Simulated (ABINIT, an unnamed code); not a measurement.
# KRb2GaF6 (Fm-3m): one GW calculation in two programs, part 2 of 2

Aim: repeat a many-body step on KRb2GaF6 (Fm-3m) in a second program.

ABINIT 10.8.3 and the unnamed code; PBEsol and many-body steps on it, plane waves. Known limits of the many-body steps: not at the basis limit; no spin-orbit coupling; coarse k mesh.

So far. Step 3 (Screening, 2×2×2 mesh, 249 bands, screening to 141.5 eV): Local fields lower ε∞ by 9 %. On a Γ-centred mesh this coarse the value itself is usually too large, while a short band sum pulls it down. Step 4 (ABINIT, norm-conserving, Godby-Needs plasmon pole): The gap on the mesh goes from 6.19 eV to 9.75 eV, a correction of +3.56 eV.

### Step 6. ABINIT, norm-conserving, contour deformation

This step: G0W0 on PBEsol, plane waves, norm-conserving pseudopotentials.

Contents of run.abi:

```
acell 3*1.0 Angstrom
rprim 
  -0.000000000000 4.378547672900 4.378547672900
  4.378547672900 -0.000000000000 4.378547672900
  4.378547672900 4.378547672900 -0.000000000000
ntypat 4
znucl 19 37 31 9
natom 10
typat 1 2 2 3 4 4 4 4 4 4
xred 
  0.500000000000 0.500000000000 0.500000000000
  0.750000000000 0.750000000000 0.750000000000
  0.250000000000 0.250000000000 0.250000000000
  0.000000000000 0.000000000000 0.000000000000
  0.783440950000 0.216559050000 0.783440950000
  0.216559050000 0.216559050000 0.783440950000
  0.783440950000 0.783440950000 0.216559050000
  0.783440950000 0.216559050000 0.216559050000
  0.216559050000 0.783440950000 0.216559050000
  0.216559050000 0.783440950000 0.783440950000
pp_dirpath "pseudos"
pseudos "K.upf, Rb.upf, Ga.upf, F.upf"
ecut 45
ngkpt 2 2 2
nshiftk 1
shiftk 0 0 0
kptopt 1
chksymbreak 0
istwfk *1
occopt 1
irdwfk 1
optdriver 4
nband 249
gwcalctyp 2
ecutsigx 45
symsigma 1
nkptgw 1
kptgw 
  0.0000000000 0.0000000000 0.0000000000
bdgw 
  43 48
ecuteps 5.2
irdscr 1
gwmem 01
indata_prefix "in"
outdata_prefix "out"
tmpdata_prefix "tmp"
```

Started as:

```sh
OMP_NUM_THREADS=1 mpirun -n 8 abinit run.abi > log
```

Numbers of over 12 decimals in the logs are rounded to 6 here.

Output:

```text
.Version 10.8.3 of ABINIT. v10.8.2 released Aug 2026.

 Symmetries : space group Fm -3 m (#225); Bravais cF (face-center cubic)
[... echo of the input left out ...]
== DATASET  1 ==================================================================
-   mpi_nproc: 8, omp_nthreads: 1 (-1 if OMP is not activated)

--- !DatasetInfo
iteration_state: {dtset: 1, }
dimensions: {natom: 10, nkpt: 3, mband: 249, nsppol: 1, nspinor: 1, nspden: 1, mpw: 16361, }
cutoff_energies: {ecut:  45.0, pawecutdg:  -1.0, }
electrons: {nelect:   9.00000000E+01, charge:   0.00000000E+00, occopt:   1.00000000E+00, tsmear:   1.00000000E-02, }

 SIGMA: Calculation of the GW corrections

 Based on a program developped by R.W. Godby, V. Olevano, G. Onida, and L. Reining.
 Incorporated in ABINIT by V. Olevano, G.-M. Rignanese, and M. Torrent.
.Using double precision arithmetic ; gwpc =  8

[... cell and pseudopotentials left out ...]
--------------------------------------------------------------------------------

 ==== K-mesh for the wavefunctions ====
 Number of points in the irreducible wedge :     3
[... list of points left out ...]
 Together with 48 symmetry operations and time-reversal symmetry
 yields     8 points in the full Brillouin Zone.

 ==== Q-mesh for screening function ====
 Number of points in the irreducible wedge :     3
[... list of points left out ...]
 Together with 48 symmetry operations and time-reversal symmetry
 yields     8 points in the full Brillouin Zone.

 vcoul_init : cutoff-mode = AUXILIARY_FUNCTION
 q-points for optical limit:   1
     1)      0.000010    0.000020    0.000030
 setmesh: FFT mesh size selected  =    72x   72x   72
          total number of points  =       373248

 Number of electrons calculated from density =   90.0000; Expected =   90.0000
[...]
number of symmetry operations                      48
 number of k-points in BZ                            8
 number of q-points in BZ                            8
 number of frequencies for dSigma/dE                 9
 frequency step for dSigma/dE [eV]                0.25
 number of omega for Sigma on real axis              0
 max omega for Sigma on real axis  [eV]           0.00
 zcut for avoiding poles [eV]                     0.10

 EPSILON^-1 parameters (SCR file):
 dimension of the eps^-1 matrix on file            645
 dimension of the eps^-1 matrix used               645
 number of plane-waves for wavefunctions         16361
 number of bands                                   249
 number of q-points in IBZ                           3
 number of frequencies                              24
 number of real frequencies                         16
 number of imag frequencies                          8

 matrix elements of self-energy operator (all in [eV])

 Perturbative Calculation

--- !SelfEnergy_ee
iteration_state: {dtset: 1, }
kpoint     : [   0.000,    0.000,    0.000, ]
spin       : 1
KS_gap     :    6.190
QP_gap     :    9.706
Delta_QP_KS:    3.516
data: !SigmaeeData |
     Band     E0 <VxcDFT>   SigX SigC(E0)      Z dSigC/dE  Sig(E)    E-E0       E
       43  -0.821 -22.439 -29.922   5.164   0.794  -0.260 -24.280  -1.841  -2.662
       43   0.000   0.000   0.000   0.000   0.000   0.000   0.000   0.000   0.000
       44  -0.821 -22.439 -29.922   5.164   0.794  -0.260 -24.280  -1.841  -2.662
[...]
48   8.334  -8.349  -3.744  -2.633   0.894  -0.119  -6.586   1.763  10.097
       48   0.000   0.000   0.000  -0.000   0.000   0.000  -0.000  -0.000  -0.000

== END DATASET(S) ==============================================================
================================================================================

 -outvars: echo values of variables after computation  --------
           etotal      0.0000000000E+00
            nband         249
             nkpt           3
          spgroup         225
 [... the other variables as echoed above ...]

 Calculation completed.
```

This step gave:

| Item | Value |
| --- | --- |
| G0W0 gap on the points computed | 9.705 eV |
| starting gap on the mesh | 6.190 eV |
| k of the valence top | 0, 0, 0 |
| k of the conduction bottom | 0, 0, 0 |
| Z at the valence top | 0.794 |
| Z at the conduction bottom | 0.886 |
| least direct G0W0 gap on the computed points | 9.705 eV |

Against G0W0 in ABINIT (2×2×2 mesh, 249 bands, screening to 141.5 eV, Godby-Needs plasmon pole), the gap moves by −0.046 eV.

### Step 7. The unnamed code, norm-conserving, Godby-Needs plasmon pole

This step: unnamed code; G0W0 on PBEsol, plane waves, norm-conserving pseudopotentials.

Now the one-shot GW correction: screening in the RPA, then the self-energy of the levels asked for.

Contents of input.yaml:

```yaml
crystal:
  lattice:
    - [0.0, 4.3785476729, 4.3785476729]
    - [4.3785476729, 0.0, 4.3785476729]
    - [4.3785476729, 4.3785476729, 0.0]
  atoms:
    - { symbol: K, position: [0.5, 0.5, 0.5] }
    - { symbol: Rb, position: [0.75, 0.75, 0.75] }
    - { symbol: Rb, position: [0.25, 0.25, 0.25] }
    - { symbol: Ga, position: [0.0, 0.0, 0.0] }
    - { symbol: F, position: [0.78344095, 0.21655905, 0.78344095] }
    - { symbol: F, position: [0.21655905, 0.21655905, 0.78344095] }
    - { symbol: F, position: [0.78344095, 0.78344095, 0.21655905] }
    - { symbol: F, position: [0.78344095, 0.21655905, 0.21655905] }
    - { symbol: F, position: [0.21655905, 0.78344095, 0.21655905] }
    - { symbol: F, position: [0.21655905, 0.78344095, 0.78344095] }
kpoints:
  mp_grid: { grid: [2, 2, 2] }
hamiltonian:
  xc: pbesol
  pseudopotentials: { kind: nc, accuracy: stringent }
scf:
  occupations: { method: fixed }
gw:
  n_empty_bands: 204
  ecut_chi: 141.5
  qp_bands: [v2, c2]
  qp_kpoints: [[0.0, 0.0, 0.0]]
  screening: { model: godby_needs }
  pair_densities: pseudo
  plasmon_pole_fit_frequency: 27.1874
basis:
  ecutwfc: 1224.51
```

Started as:

```sh
dft run input.yaml --threads 8 --pin off --max-ram 14745MiB --backend cpu --events-out ev --progress --plain --runs-dir out
```

Output:

```text
Warning: basis.ecutwfc = 1224.51 eV is below the records' recommended 1551.049016 eV, and the density's cutoff is lower with it unless basis.ecutrho_ratio is high enough to keep the records' density cutoff: compare with a run at a higher cutoff
Engine: dft, aarch64-unknown-linux-gnu
Pseudopotentials: kind: nc
Pseudopotential: K, nc, valence charge 9, recommended cutoff 1006.821291 eV (normal), K.nc.paw (PseudoDojo's, or run here from an input of PseudoDojo's; its table is named by hamiltonian.pseudopotentials.accuracy)
Pseudopotential: Rb, nc, valence charge 9, recommended cutoff 625.861884 eV (normal), Rb.nc.paw (PseudoDojo's, or run here from an input of PseudoDojo's; its table is named by hamiltonian.pseudopotentials.accuracy)
Pseudopotential: Ga, nc, valence charge 21, recommended cutoff 1551.049016 eV (normal), Ga.nc.paw (PseudoDojo's, or run here from an input of PseudoDojo's; its table is named by hamiltonian.pseudopotentials.accuracy)
Pseudopotential: F, nc, valence charge 7, recommended cutoff 1142.878222 eV (normal), F.nc.paw (PseudoDojo's, or run here from an input of PseudoDojo's; its table is named by hamiltonian.pseudopotentials.accuracy)
Functional definition: PBEsol
  exchange = pbesol_x
  correlation = pbesol_c
Crystal: 10 atoms, lattice volume = 167.888 Å³
Basis set: ecut = 1224.51 eV, 16361 PW (Γ)
Bands: 55, of which v1, the nominal top of the filled ones, is band 45 counted from 1 (44 counted from 0)
Symmetry: 48 space group operations
Space group: Fm-3m (ITA 225), of the structure as read, at distance tolerance 5.5e-5 Å
k-points: 3 of 8
Non-local potential: K, projectors of the file, l = 0: 2, l = 1: 2, l = 2: 2
Non-local potential: Rb, projectors of the file, l = 0: 2, l = 1: 2, l = 2: 2
Non-local potential: Ga, projectors of the file, l = 0: 2, l = 1: 2, l = 2: 2
Non-local potential: F, projectors of the file, l = 0: 2, l = 1: 2, l = 2: 1
Initial density: superposition of atomic densities (chi_scale 0.1, normalization cell, long waves kept (reshape's long-wave potential 0.01 eV rms))
Initial wavefunctions: pseudopotential atomic-orbital guess
Functional: x = pbesol(κ = 0.804, μ = 0.123457), c = pbesol(β = 0.046)
SCF iter   1: F=—  HF=-13073.594950 eV  |F-HF|=—  |Δ(HF+E_count)|=         —  Δρ=1.88e-1  dr2=4.22e1  ethr=3.10e-3  ⟨swp⟩=6.7  Hψ=798  notcnv=0  defer=18
preconditioner: auto → Resta (q_TF=auto, 2.459 Å⁻¹)  ε∞=3.4  [insulator: Δε(μ)=3.058 eV  Ē_g=16.249 eV  n_scr=50 (ndim 8)  ℏωp=25.0 eV  f_vac=0.007  ε∞_Penn≈3.4]
SCF iter   2: F=—  HF=-13060.384792 eV  |F-HF|=—  |Δ(HF+E_count)|=    1.32e1  Δρ=5.02e-2  dr2=2.96e0  ethr=3.10e-3  ⟨swp⟩=5.0  Hψ=449  notcnv=0  defer=20
SCF iter   3: F=—  HF=-13059.380982 eV  |F-HF|=—  |Δ(HF+E_count)|=    1.00e0  Δρ=2.02e-2  dr2=7.39e-1  ethr=3.10e-3  ⟨swp⟩=3.7  Hψ=319  notcnv=0  defer=23
SCF iter   4: F=—  HF=-13059.084279 eV  |F-HF|=—  |Δ(HF+E_count)|=   2.97e-1  Δρ=5.39e-3  dr2=4.75e-2  ethr=8.21e-4  ⟨swp⟩=3.7  Hψ=304  notcnv=0  defer=22
SCF iter   5: F=—  HF=-13059.086625 eV  |F-HF|=—  |Δ(HF+E_count)|=   2.35e-3  Δρ=1.80e-3  dr2=3.59e-3  ethr=5.27e-5  ⟨swp⟩=3.7  Hψ=303  notcnv=0  defer=23
SCF iter   6: F=—  HF=-13059.089589 eV  |F-HF|=—  |Δ(HF+E_count)|=   2.96e-3  Δρ=3.57e-4  dr2=1.72e-4  ethr=3.99e-6  ⟨swp⟩=3.0  Hψ=263  notcnv=0  defer=23
SCF iter   7: F=—  HF=-13059.089731 eV  |F-HF|=—  |Δ(HF+E_count)|=   1.42e-4  Δρ=6.49e-5  dr2=7.78e-6  ethr=1.92e-7  ⟨swp⟩=2.0  Hψ=276  notcnv=0  defer=23
SCF iter   8: F=—  HF=-13059.089742 eV  |F-HF|=—  |Δ(HF+E_count)|=   1.14e-5  Δρ=1.68e-5  dr2=4.18e-7  ethr=8.65e-9  ⟨swp⟩=2.0  Hψ=250  notcnv=0  defer=19
SCF iter   9: F=-13059.089743 eV  HF=-13059.089743 eV  |F-HF|=6.58e-9  |Δ(HF+E_count)|=   4.14e-7  Δρ=2.80e-6  dr2=1.66e-8  ethr=1.11e-10  ⟨swp⟩=16.7  Hψ=1015  notcnv=0
SCF 1 converged in 9 iterations: F = -13059.089743 eV  dr2 = 1.66e-8
NSCF: frozen V_eff on 3 k-points
G₀W₀ screening: q 1/3
[... further progress lines ...]
NSCF: frozen V_eff on 1 k-points
NSCF: frozen V_eff on 1 k-points
SCF converged after 9 iterations
Free energy (F): -13059.089743 eV
Harris-Foulkes:  -13059.089743 eV  (|F-HF|=6.58e-9)
Internal energy: -13059.089743 eV  (E = F + TS)
E sigma→0 (E₀):  -13059.089743 eV
Fermi energy:    2.268471 eV
--- Per-component energies (eV) ---
  E_band       = -1273.812646
  E_kinetic    = 6603.149994
  E_local      = -15379.039511  (includes V_loc(G=0)·N_el)
  E_nonlocal   = -1993.678523
  E_hartree    = 5867.556502
  E_xc         = -2137.148863
  E_vxc        = -2239.354447  (∫ρ·V_xc dr)
  E_ewald      = -6019.929340
  E_smearing   = -0.000000  (= −TS)
  E_closure    = -0.000000  (closes the sum)
  Σ components = -13059.089743   (vs F -13059.089743, Δ=0.00e0)
--- Band table (eV) ---
  k-point 0: bands = [... 41 lower, 1.8555, 2.2685, 2.2685, 2.2685, 8.4562, 11.4203, 11.4203, 12.0614, ... 6 higher]
  k-point 1: bands = [... 41 lower, 1.9008, 2.1646, 2.1646, 2.1795, 10.2348, 10.9514, 12.6174, 12.6174, ... 6 higher]
  k-point 2: bands = [... 41 lower, 1.7790, 2.0105, 2.0105, 2.2569, 10.3923, 11.0452, 11.8210, 12.0495, ... 6 higher]
--- G₀W₀: ω_p = 27.1874 eV, 8 q-points, 204 empty bands' worth ---
  eigenvalues of the whole cell's RPA ε∞ on this k-mesh (on a slab, of 1 + 4πα/V) = 2.0704, 2.0704, 2.0704; static W/v taken at q = 0 is 0.483001
  GN-PPA: 646980/3207049 pairs with Re ω̃² < 0 across q-mesh
  bands read: the sum over 249 bands ends inside a degenerate multiplet in 1 slot, whose members it reads at an even weight; the widest, k=0: bands 248 to 250 (counted from 1) at 2/3 each
    ik  band        ε_KS         Σx   Σc(E_QP)       V_xc       Z   E_QP_lin       E_QP  E_QP is
     0    44      2.2685   -30.5307     5.8852   -22.4378  0.8085     0.0314     0.0607  root
     0    45      2.2685   -30.5307     5.8852   -22.4378  0.8085     0.0314     0.0607  root
     0    46      8.4562    -6.2661    -3.0178   -10.8072  0.8873     9.9865     9.9795  root
     0    47     11.4203    -3.7449    -2.9938    -8.3502  0.8976    13.0403    13.0318  root
```

Run time: 51 s. Hardware: 8 threads; peak memory 1.8 GiB.

This step gave:

```
G0W0 gap on the points computed : 9.919 eV
starting gap on the mesh        : 6.188 eV
Z at the valence top            : 0.8085
Z at the conduction bottom      : 0.8873
k of the valence top            : 0, 0, 0
k of the conduction bottom      : 0, 0, 0
gap by the linearised equation  : 9.955 eV
```

Against G0W0 in ABINIT (2×2×2 mesh, 249 bands, screening to 141.5 eV, Godby-Needs plasmon pole), the gap moves by +0.168 eV.

### Step 8. The unnamed code, PAW, contour deformation

This step: G0W0 on PBEsol, plane waves, PAW.

Edit input.yaml of step 7 so:

```diff
@@ -20,3 +20,2 @@
   xc: pbesol
-  pseudopotentials: { kind: nc, accuracy: stringent }
 scf:
@@ -28,6 +27,2 @@
   qp_kpoints: [[0.0, 0.0, 0.0]]
-  screening: { model: godby_needs }
-  pair_densities: pseudo
-  plasmon_pole_fit_frequency: 27.1874
-basis:
-  ecutwfc: 1224.51
+  screening: { model: contour_deformation }
```

Output:

```text
[...]
Crystal: 10 atoms, lattice volume = 167.888 Å³
Basis set: ecut = 420 eV, 3287 PW (Γ)
Bands: 51, of which v1, the nominal top of the filled ones, is band 41 counted from 1 (40 counted from 0)
Symmetry: 48 space group operations
[...]
k-points: 3 of 8
[...]
SCF iter   1: F=—  HF=-16507.330965 eV  |F-HF|=—  |Δ(HF+E_count)|=         —  Δρ=1.19e-2  dr2=1.49e-1  ethr=1.77e-3  ⟨swp⟩=5.0  Hψ=568  notcnv=0  defer=23
[...]
SCF iter   7: F=-16507.287454 eV  HF=-16507.287454 eV  |F-HF|=9.90e-9  |Δ(HF+E_count)|=   4.75e-7  Δρ=2.12e-6  dr2=8.28e-9  ethr=1.22e-10  ⟨swp⟩=11.3  Hψ=704  notcnv=0
SCF 1 converged in 7 iterations: F = -16507.287454 eV  dr2 = 8.28e-9
[...]
NSCF: frozen V_eff on 3 k-points
G₀W₀ screening: q 1/3
[... further progress lines ...]
[...]
SCF converged after 7 iterations
Free energy (F): -16507.287454 eV
[...]
Internal energy: -16507.287454 eV  (E = F + TS)
E sigma→0 (E₀):  -16507.287454 eV
Fermi energy:    1.931583 eV
[...]
--- Band table (eV) ---
  k-point 0: bands = [... 37 lower, 1.5255, 1.9316, 1.9316, 1.9316, 8.1096, 11.0645, 11.0645, 11.7079, ... 6 higher]
  k-point 1: bands = [... 37 lower, 1.5993, 1.8293, 1.8293, 1.8418, 9.9035, 10.6007, 12.2628, 12.2628, ... 6 higher]
  k-point 2: bands = [... 37 lower, 1.4481, 1.6718, 1.6718, 1.9200, 10.0664, 10.6960, 11.4718, 11.6996, ... 6 higher]
--- G₀W₀: contour deformation, 5 samples at zero and on the imaginary axis and 1 off it, 8 q-points, 204 empty bands' worth ---
[...]
0    40      1.9316   -31.7850     6.0315   -23.7155  0.7889    -0.1524    -0.1063  root
     0    41      1.9316   -31.7850     6.0315   -23.7155  0.7889    -0.1524    -0.1063  root
     0    42      8.1096    -7.4334    -3.0337   -12.1074  0.8811     9.7632     9.7500  root
     0    43     11.0645    -4.3721    -3.0601    -9.0412  0.8883    12.6876    12.6735  root
```

Elapsed: 14 s, on 8 threads; peak memory 0.68 GiB; 83 s of CPU time.

This step gave:

```yaml
g0w0_gap_on_the_points_computed: 9.856 eV
starting_gap_on_the_mesh: 6.178 eV
z_at_the_valence_top: 0.7889
z_at_the_conduction_bottom: 0.8811
k_of_the_valence_top: 0, 0, 0
k_of_the_conduction_bottom: 0, 0, 0
gap_by_the_linearised_equation: 9.916 eV
```

Against G0W0 in ABINIT (2×2×2 mesh, 249 bands, screening to 141.5 eV, contour deformation), the gap moves by +0.151 eV.

### Step 9. The unnamed code, norm-conserving, contour deformation

This step: G0W0 on PBEsol, plane waves, norm-conserving pseudopotentials.

Edit input.yaml of step 8 so:

```diff
@@ -20,2 +20,3 @@
   xc: pbesol
+  pseudopotentials: { kind: nc, accuracy: stringent }
 scf:
@@ -28 +29,4 @@
   screening: { model: contour_deformation }
+  pair_densities: pseudo
+basis:
+  ecutwfc: 1224.51
```

Output:

```text
[...]
Crystal: 10 atoms, lattice volume = 167.888 Å³
Basis set: ecut = 1224.51 eV, 16361 PW (Γ)
Bands: 55, of which v1, the nominal top of the filled ones, is band 45 counted from 1 (44 counted from 0)
Symmetry: 48 space group operations
[...]
k-points: 3 of 8
[...]
k-point 2: bands = [... 41 lower, 1.7790, 2.0105, 2.0105, 2.2569, 10.3923, 11.0452, 11.8210, 12.0495, ... 6 higher]
[...]
0    44      2.2685   -30.5307     5.9365   -22.4378  0.7922     0.0598     0.1121  root
     0    45      2.2685   -30.5307     5.9365   -22.4378  0.7922     0.0598     0.1121  root
     0    46      8.4562    -6.2661    -3.0257   -10.8072  0.8811     9.9827     9.9716  root
     0    47     11.4203    -3.7449    -3.0051    -8.3502  0.8891    13.0344    13.0204  root
[key lines of the parts left out:]
SCF converged after 9 iterations
Free energy (F): -13059.089743 eV
Fermi energy:    2.268471 eV
```

Run time: 33 s. Hardware: 8 threads; peak memory 1.8 GiB; 4 min of CPU time.

Numbers from this step:

```yaml
g0w0_gap_on_the_points_computed: 9.860 eV
starting_gap_on_the_mesh: 6.188 eV
k_of_the_valence_top: 0, 0, 0
k_of_the_conduction_bottom: 0, 0, 0
gap_by_the_linearised_equation: 9.923 eV
```

Against G0W0 in ABINIT (2×2×2 mesh, 249 bands, screening to 141.5 eV, contour deformation), the gap moves by +0.155 eV.

### Step 10. The runs together

Times are wall times on the hardware named with each run, good to a factor of about two. A run's time includes the screening step that it read.

```tsv
run	mesh	bands	screening cutoff (eV)	DFT gap (eV)	gap on the mesh (eV)	direct (eV)	ε∞ used	time
ABINIT, norm-conserving, Godby-Needs plasmon pole	2×2×2	249	141.5	6.190	9.751	9.751	2.06	-
ABINIT, norm-conserving, contour deformation	2×2×2	249	141.5	6.190	9.705	9.705	2.07	-
unnamed code, norm-conserving, Godby-Needs plasmon pole	2×2×2	249	141.5	6.188	9.919	-	2.07	51 s
unnamed code, PAW, contour deformation	2×2×2	245	141.5	6.178	9.856	-	2.08	14 s
unnamed code, norm-conserving, contour deformation	2×2×2	249	141.5	6.188	9.860	-	2.07	33 s
```

### Step 11. What came out

```yaml
abinit_norm_conserving_godby_needs_plasmon_pole: 9.751 eV
abinit_norm_conserving_contour_deformation: 9.705 eV
dft_norm_conserving_godby_needs_plasmon_pole: 9.919 eV
dft_paw_contour_deformation: 9.856 eV
dft_norm_conserving_contour_deformation: 9.860 eV
known_limits: not at the basis limit; no spin-orbit coupling; coarse k mesh
```

In words: unnamed code, norm-conserving, Godby-Needs plasmon pole lies +0.168 eV from ABINIT, norm-conserving, Godby-Needs plasmon pole; the starts differ by −0.002 eV and the shifts by +0.170 eV. The unnamed code solves the quasiparticle equation for its root while ABINIT linearises it; linearised, the unnamed code gives 9.955 eV, +0.204 eV from ABINIT. The unnamed code, PAW, contour deformation lies +0.151 eV from ABINIT, norm-conserving, contour deformation; the starts differ by −0.012 eV and the shifts by +0.163 eV. The unnamed code solves the quasiparticle equation for its root while ABINIT linearises it; linearised, the unnamed code gives 9.916 eV, +0.211 eV from ABINIT. The unnamed code, norm-conserving, contour deformation lies +0.155 eV from ABINIT, norm-conserving, contour deformation; the starts differ by −0.002 eV and the shifts by +0.157 eV. The unnamed code solves the quasiparticle equation for its root while ABINIT linearises it; linearised, the unnamed code gives 9.923 eV, +0.218 eV from ABINIT. Rows with PAW differ in potentials and in the treatment of core-valence exchange; only pairs with norm-conserving files and the same frequency model test the programs themselves. The unnamed code builds its density on the GW mesh itself and its time holds the whole chain; ABINIT read a density from a denser mesh. Bands and cutoff are finite, so the gap is not at the basis limit. The miss can reach some tenths of an eV and take either sign; the mesh is an error of its own. In the G0W0 runs levels were corrected at 1 k point alone, so a gap called «on the mesh» is the least over those, and an edge elsewhere would be missed. The 2×2×2 mesh is coarse for this cell (its supercell is 12 Å along the shortest edge). The RPA ε∞ on it, from the PBEsol start, is 2.07; such meshes misread the long-range screening, most where the gap is narrow. The many-body steps are scalar-relativistic: spin-orbit coupling is not in them.

[Paths, hosts, dates, memory and timing lines, banners, echoed tables and standing remarks are left out of the program output.]

[Logs are printed without paths, hosts, clocks, repeated set-up lines and the standing remarks that a program may print on its own settings, such as how far it seeks lower states.]

[Runs of the session that timed out or met a known fault of the program may be left out.]

[Hosts, paths, dates, database ids (printed as entryN), source tags and the programs' standing remarks are cut or masked in the printed files.]

[G0W0 gaps are taken among the corrected bands and points alone; a level outside them can change the order at an edge.]

[Where the unnamed code stands beside ABINIT at settings called matched, ABINIT's density can come from a denser mesh and the files from another edition; pairs whose starting gaps differed by over 0.03 eV were left out, so agreement reads better than it is.]
